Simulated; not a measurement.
# The vacancy V_Sr in SrO (Fm-3m) at charge 0, part 2 of 2

One charge state (0) of a vacancy in SrO (Fm-3m), run in a cell of 54 host atoms with 1 Sr taken out.

Plane-wave PAW DFT, r2SCAN; relaxation and single points of a defect supercell.

So far: Starting point; Relaxing the atoms, r2SCAN.

### Step 3. Single point on the relaxed structure

Level of this step: plane-wave PAW DFT, r2SCAN; single point of a neutral defect supercell on the structure relaxed with r2SCAN; PAW set soft_1.

The relaxed structure is kept and the sampling changed to a 2×2×2 shifted mesh. This run also reports how far each state near the gap is spread.

The sampling is now a 2×2×2 shifted mesh.

File q0.point/input.yaml:

```yaml
crystal:
  checkpoint: "../q0.relax_smeared.run"
  host: checkpoint
basis:
  ecutwfc: 500
  xc_grid: 2
hamiltonian:
  xc: r2scan
  pseudopotentials: { kind: paw, paw: { folder: soft_1 } }
kpoints:
  mp_grid: { grid: [2, 2, 2], shift: [0.5, 0.5, 0.5] }
scf:
  occupations: { method: fermi_dirac, width: 0.01 }
  max_iter: 60
output:
  forces: true
  eigenvalues: true
  charged_corrections:
    epsilon: 3.86
    static_epsilon: 21.43
    defect_position: [0.5, 0.5, 0.5]
  eigenstates: { localisation: true }
  populations: true
  band_densities: [{ bands: [v1, v1] }, { bands: [c1, c1] }]
  write_density: true
  write_potential: true
  volumetric_format: npy
checkpoint:
  read: "../q0.relax_smeared.run"
  write: "../q0.point.run"
  compress: false
  write_wavefunctions: false
  write_every: 100000
```

Run with:

```bash
$ dft run input.yaml --threads 8 --pin off --max-ram 15073MiB --backend cpu --events-out ev --progress --plain --runs-dir out
```

Numbers of over 12 decimals in the logs are rounded to 6 here.

Log:

```text
[...]
crystal.checkpoint: the structure is that of <dir>, a `relax` run, at its step 4: its result, under r2scan at a charge of 0 e; 53 atoms read, 0 with a starting moment; crystal.structure_sha256 for this input is
[...]
Crystal: 53 atoms, lattice volume = 1013.522 Å³
Basis set: ecut = 500 eV, 25821 PW (Γ), exchange–correlation on 180×180×180 points (8 copies of the dense FFT grid, shifted against one another)
Bands: 264, of which v1, the nominal top of the filled ones, is band 211 counted from 1 (210 counted from 0)
Symmetry: 1 space group operations
[...]
k-points: 4 of 8 (time reversal used)
[...]
Stability of the state it starts from, as read at its close in the unpolarized treatment: not read negative (Ritz values of 1 − χ₀K, real part plus size of imaginary part, from 1.0 to 1.2, by its mixing steps under no symmetry)
[...]
SCF iter  14: F=-107865.403403 eV  HF=-107865.403403 eV  |F-HF|=4.58e-8  |Δ(HF+E_count)|=   1.63e-8  Δρ=1.43e-6  dr2=5.13e-8  dr2_τ=6.10e-10  ethr=2.37e-11  ⟨swp⟩=16.8  Hψ=9214  notcnv=0
SCF 1 converged in 14 iterations: F = -107865.403403 eV  dr2 = 5.13e-8
[...]
SCF converged after 14 iterations
Free energy (F): -107865.403403 eV
[...]
Internal energy: -107865.383064 eV  (E = F + TS)
E sigma→0 (E₀):  -107865.393234 eV
Entropy (-TS):   -0.020339 eV (-0.384 meV/atom)
Fermi energy:    6.061277 eV
[...]
--- Forces (eV/Å), atoms counted from 1 ---
  atom   1  Sr     0.00869318     0.00783314     0.00750424
  atom   2  O     -0.00009199     0.00017631    -0.00014027
  [... 12 atoms left out ...]
  atom  15  Sr     0.00726765    -0.00798755     0.00022969
  [... 12 atoms left out ...]
  atom  28  Sr     0.00806632     0.00721056     0.00669006
  atom  29  O      0.00115390     0.00244782    -0.00257507
  [... 2 atoms left out ...]
  atom  32  Sr     0.00822868     0.00750243     0.00776857
  atom  33  O      0.00135531    -0.00154784     0.00265346
  [... 1 atom left out ...]
  atom  35  O      0.00163603    -0.00174087    -0.00244182
  [... 8 atoms left out ...]
  atom  44  Sr     0.00658430     0.00719107     0.00825660
  atom  45  O     -0.00217632     0.00174636     0.00038967
  [... 1 atom left out ...]
  atom  47  O     -0.00192121     0.00185649    -0.00197670
  [... 3 atoms left out ...]
  atom  51  O     -0.00308200    -0.00249788     0.00152752
  [... 2 atoms left out ...]
  max |Σ_I F_I| component: 1.65e-2 eV/Å
--- Band table (eV) ---
[...]
[... further k-points left out ...]
--- Löwdin populations: 53 sites ---
  site symbol       q [e]
     0     Sr      8.3394
     1      O      7.2915
  [... 12 atoms left out ...]
    14     Sr      8.3301
  [... 12 atoms left out ...]
    27     Sr      8.3300
    28      O      7.2925
  [... 2 atoms left out ...]
    31     Sr      8.3299
    32      O      7.2925
  [... 1 atom left out ...]
    34      O      7.2924
  [... 8 atoms left out ...]
    43     Sr      8.3300
    44      O      7.2926
  [... 1 atom left out ...]
    46      O      7.2925
  [... 3 atoms left out ...]
    50      O      7.2925
  [... 2 atoms left out ...]
  spilling = 0.017696 (of n_electrons = 422.000000)
--- Band densities, each state counted as filled ---
  window                                       electrons  max residual (eV)  cut levels
  bands: [v1, v1]                               2.000000             6.7e-8           1
  bands: [c1, c1]                               2.000000             6.7e-8           1
```

Wall time 81 s (8 threads of Arm Neoverse V2, shared host); peak memory 6.2 GiB.

Under r2SCAN at a 2×2×2 shifted mesh the largest force component on this structure is 0.01 eV/Å.

From eigenstates.tsv, first k-point; energies on the run's zero. The participation number counts the atoms that a state is spread over, of 53; bands count from 0.

| spin | band | energy (eV) | occupation | participation | largest share on | share |
| --- | --- | --- | --- | --- | --- | --- |
| both | 204 | 5.948 | 2.00 | 20.2 | O39 | 0.08 |
| both | 205 | 5.948 | 2.00 | 20.2 | O16 | 0.09 |
| both | 206 | 5.969 | 2.00 | 19.7 | O4 | 0.07 |
| both | 207 | 5.975 | 2.00 | 27.1 | O33 | 0.05 |
| both | 208 | 5.997 | 2.00 | 21.5 | O47 | 0.09 |
| both | 209 | 5.997 | 2.00 | 21.5 | O35 | 0.10 |
| both | 210 | 6.096 | 0.06 | 21.5 | O29 | 0.08 |
| both | 211 | 6.096 | 0.06 | 21.5 | O35 | 0.10 |
| both | 212 | 10.502 | 0.00 | 52.4 | O29 | 0.02 |
| both | 213 | 10.578 | 0.00 | 44.6 | Sr52 | 0.04 |
| both | 214 | 10.636 | 0.00 | 45.5 | Sr52 | 0.03 |

Valence electrons by atom (Löwdin), nearest atoms first, with the excess over far atoms of the same element, which can also hold differences between inequivalent host sites (the log counts sites from 0):

| atom | distance from the centre (Å) | electrons | excess |
| --- | --- | --- | --- |
| O35 | 2.91 | 7.292 | -0.034 |
| O51 | 2.92 | 7.292 | -0.034 |
| O47 | 2.92 | 7.292 | -0.034 |
| O33 | 2.92 | 7.293 | -0.034 |
| O29 | 2.92 | 7.293 | -0.034 |
| O45 | 2.93 | 7.293 | -0.034 |
| Sr32 | 3.69 | 8.330 | -0.007 |
| Sr28 | 3.69 | 8.330 | -0.007 |

Valence density in the ac plane at fractional y = 0.500, through the centre, with atoms of Sr within 0.45 Å of it. It is the smooth field of the valence electrons, not physical close to the nuclei.

Ten even steps from '0' (0.0 e/Å³) to '9' (2.6 e/Å³), each cell a mean:
```
00000000000000000000000000000000
00122100000001221000000123210000
00258741000013786300000158862000
00169896100003988830000159887200
00027899400001588962000026999510
00002576310000136752000001366410
00000011100000001110000000011100
00000000000000000000000000000000
00000000000000000000000000000000
00123200000000000000000123200000
00269852000000000000000268852000
00159787200000000000000169796200
00027999400000000000000027999410
00001466310000000000000001466310
00000011100000000000000000011100
00000000000000000000000000000000
00000000000000000000000000000000
00123100000002332000000133210000
00269851000014898410000269962000
00269796100002887941000159787200
00037898300000489972000026999410
00002565300000024641000001355310
00000011100000000110000000001000
00000000000000000000000000000000
```
Columns run along a (11.3 Å), rows up along c (11.3 Å). Atoms in or near the plane, at fractional coordinates: Sr at (0.17, 0.17), Sr at (0.17, 0.50), Sr at (0.17, 0.83), Sr at (0.50, 0.17), Sr at (0.50, 0.83), Sr at (0.83, 0.17), Sr at (0.83, 0.50), Sr at (0.83, 0.83).

Electrostatic potential energy in the ac plane at fractional y = 0.500, through the centre, with atoms of Sr within 0.45 Å of it. With pseudopotentials it is smooth inside the atoms' cores, unlike the true potential.

Ten even steps from '_' (-143 eV) to '@' (12 eV), each cell a mean:
```
@@@@@@@@@@@@@@@@@@@@@@@@@@@@@@@@@@@@@@@@@@@@@@@@@@@@@@@@@@@@@@@@
@@@@@@%%%%@@@@@@@@@@@@@@@@@@%%%%@@@@@@@@@@@@@@@@%%%%%%@@@@@@@@@@
@@@@%%##==++##@@@@@@@@@@@@%%++==**%%@@@@@@@@@@@@##==--**%%@@@@@@
@@@@@@**..__..**@@@@@@@@@@%%==____--%%@@@@@@@@@@##::____++%%@@@@
@@@@@@%%++..__--%%@@@@@@@@@@##::__..**%%@@@@@@@@%%**::__--##@@@@
@@@@@@@@%%##++**%%@@@@@@@@@@@@%%**++##%%@@@@@@@@@@@@%%****%%@@@@
@@@@@@@@@@@@@@@@@@@@@@@@@@@@@@@@@@@@@@@@@@@@@@@@@@@@@@@@@@@@@@@@
@@@@@@@@@@@@@@@@@@@@@@@@@@@@@@@@@@@@@@@@@@@@@@@@@@@@@@@@@@@@@@@@
@@@@@@@@@@@@@@@@@@@@@@@@@@@@@@@@@@@@@@@@@@@@@@@@@@@@@@@@@@@@@@@@
@@@@@@%%%%%%@@@@@@@@@@@@@@@@@@@@@@@@@@@@@@@@@@@@%%%%%%@@@@@@@@@@
@@@@%%##====**%%@@@@@@@@@@@@@@@@@@@@@@@@@@@@@@%%**====##%%@@@@@@
@@@@@@##..__..++%%@@@@@@@@@@@@@@@@@@@@@@@@@@@@@@**..__..**%%@@@@
@@@@@@%%++..__--%%@@@@@@@@@@@@@@@@@@@@@@@@@@@@@@%%++..__--%%@@@@
@@@@@@@@@@##****%%@@@@@@@@@@@@@@@@@@@@@@@@@@@@@@@@@@##****%%@@@@
@@@@@@@@@@@@@@@@@@@@@@@@@@@@@@@@@@@@@@@@@@@@@@@@@@@@@@@@@@@@@@@@
@@@@@@@@@@@@@@@@@@@@@@@@@@@@@@@@@@@@@@@@@@@@@@@@@@@@@@@@@@@@@@@@
@@@@@@@@@@@@@@@@@@@@@@@@@@@@@@@@@@@@@@@@@@@@@@@@@@@@@@@@@@@@@@@@
@@@@@@%%%%@@@@@@@@@@@@@@@@%%%%%%%%@@@@@@@@@@@@@@%%%%%%@@@@@@@@@@
@@@@%%**--==##@@@@@@@@@@@@%%==::==##@@@@@@@@@@%%**----**%%@@@@@@
@@@@%%**____..**@@@@@@@@@@%%==____::##@@@@@@@@@@##..____++%%@@@@
@@@@@@%%==..__==%%@@@@@@@@@@%%==....**%%@@@@@@@@%%**::__==%%@@@@
@@@@@@@@%%##**##%%@@@@@@@@@@@@%%####%%@@@@@@@@@@@@@@%%####%%@@@@
@@@@@@@@@@@@@@@@@@@@@@@@@@@@@@@@@@@@@@@@@@@@@@@@@@@@@@@@@@@@@@@@
@@@@@@@@@@@@@@@@@@@@@@@@@@@@@@@@@@@@@@@@@@@@@@@@@@@@@@@@@@@@@@@@
```
Columns run along a (11.3 Å; values clipped at the 3rd and 97th percentile), rows up along c (11.3 Å). Atoms in or near the plane, at fractional coordinates: Sr at (0.17, 0.17), Sr at (0.17, 0.50), Sr at (0.17, 0.83), Sr at (0.50, 0.17), Sr at (0.50, 0.83), Sr at (0.83, 0.17), Sr at (0.83, 0.50), Sr at (0.83, 0.83).

From the caveats of place-levels on the r2SCAN run of this state at a 2×2×2 shifted mesh, each cut to its opening words:

- charge 0: its alignment with the host at atomic sites is doubtful: the cell is too small to show whether the defect's potential has decayed: take a larger one

### Step 4. Outcome

```
charge                                                                 : 0
total moment                                                           : none, the run has no spin polarisation
energy over the lowest state of this charge, uncorrected               : 0.18 eV
energy gained in the first finished relaxation of this state as set up : 1.70 eV, from the randomly displaced start
largest displacement from the ideal sites                              : 0.26 Å
atoms nearest to the centre                                            : O 2.91, O 2.92, O 2.92, O 2.92, O 2.92, O 2.93 Å
states at the filling edge                                             : filled in part
```

In words: At charge 0 the cell relaxes by 1.70 eV from its start (a figure that depends in part on that start) in its first finished relaxation; after the last one (r2SCAN) atoms stand up to 0.26 Å from the ideal sites. place-levels (r2SCAN) holds charge 0 at 2 μB (lowest) and 0 μB (0.18 eV over the lowest), and puts (+1/0) at -0.13 eV (with band filling) and (0/−1) at 0.15 eV above the valence top, with a gap of 3.81 eV. Another run of this charge, with another spin or start, lies 0.18 eV lower under r2SCAN at a 2×2×2 shifted mesh, a margin that sampling or further relaxation can turn. The energy fell by 1.701 eV from the randomly displaced start; against the sites as typed, O35 ends farthest off, by 0.26 Å, once the mean shift is taken out. Under r2SCAN at a 2×2×2 shifted mesh, some levels at the filling edge are filled in part, under a smearing of 0.01 eV. Fixed occupations did not converge here, and a width of 0.01 eV did. Limits: r2SCAN makes the gap too small and tends to spread out bound carriers.

[Logs are printed without paths, hosts, clocks, repeated set-up lines and the standing remarks that a program may print on its own settings, such as how far it seeks lower states.]

[Hosts, paths, dates, database ids (printed as entryN), source tags and the programs' standing remarks are cut or masked in the printed files.]

[A defect's name tells the site on which it was built; relaxed atoms can leave that site.]

[For some hosts the program warned that the k-mesh of the response run may be too coarse for force constants and the static dielectric constant; such warnings are not shown here.]
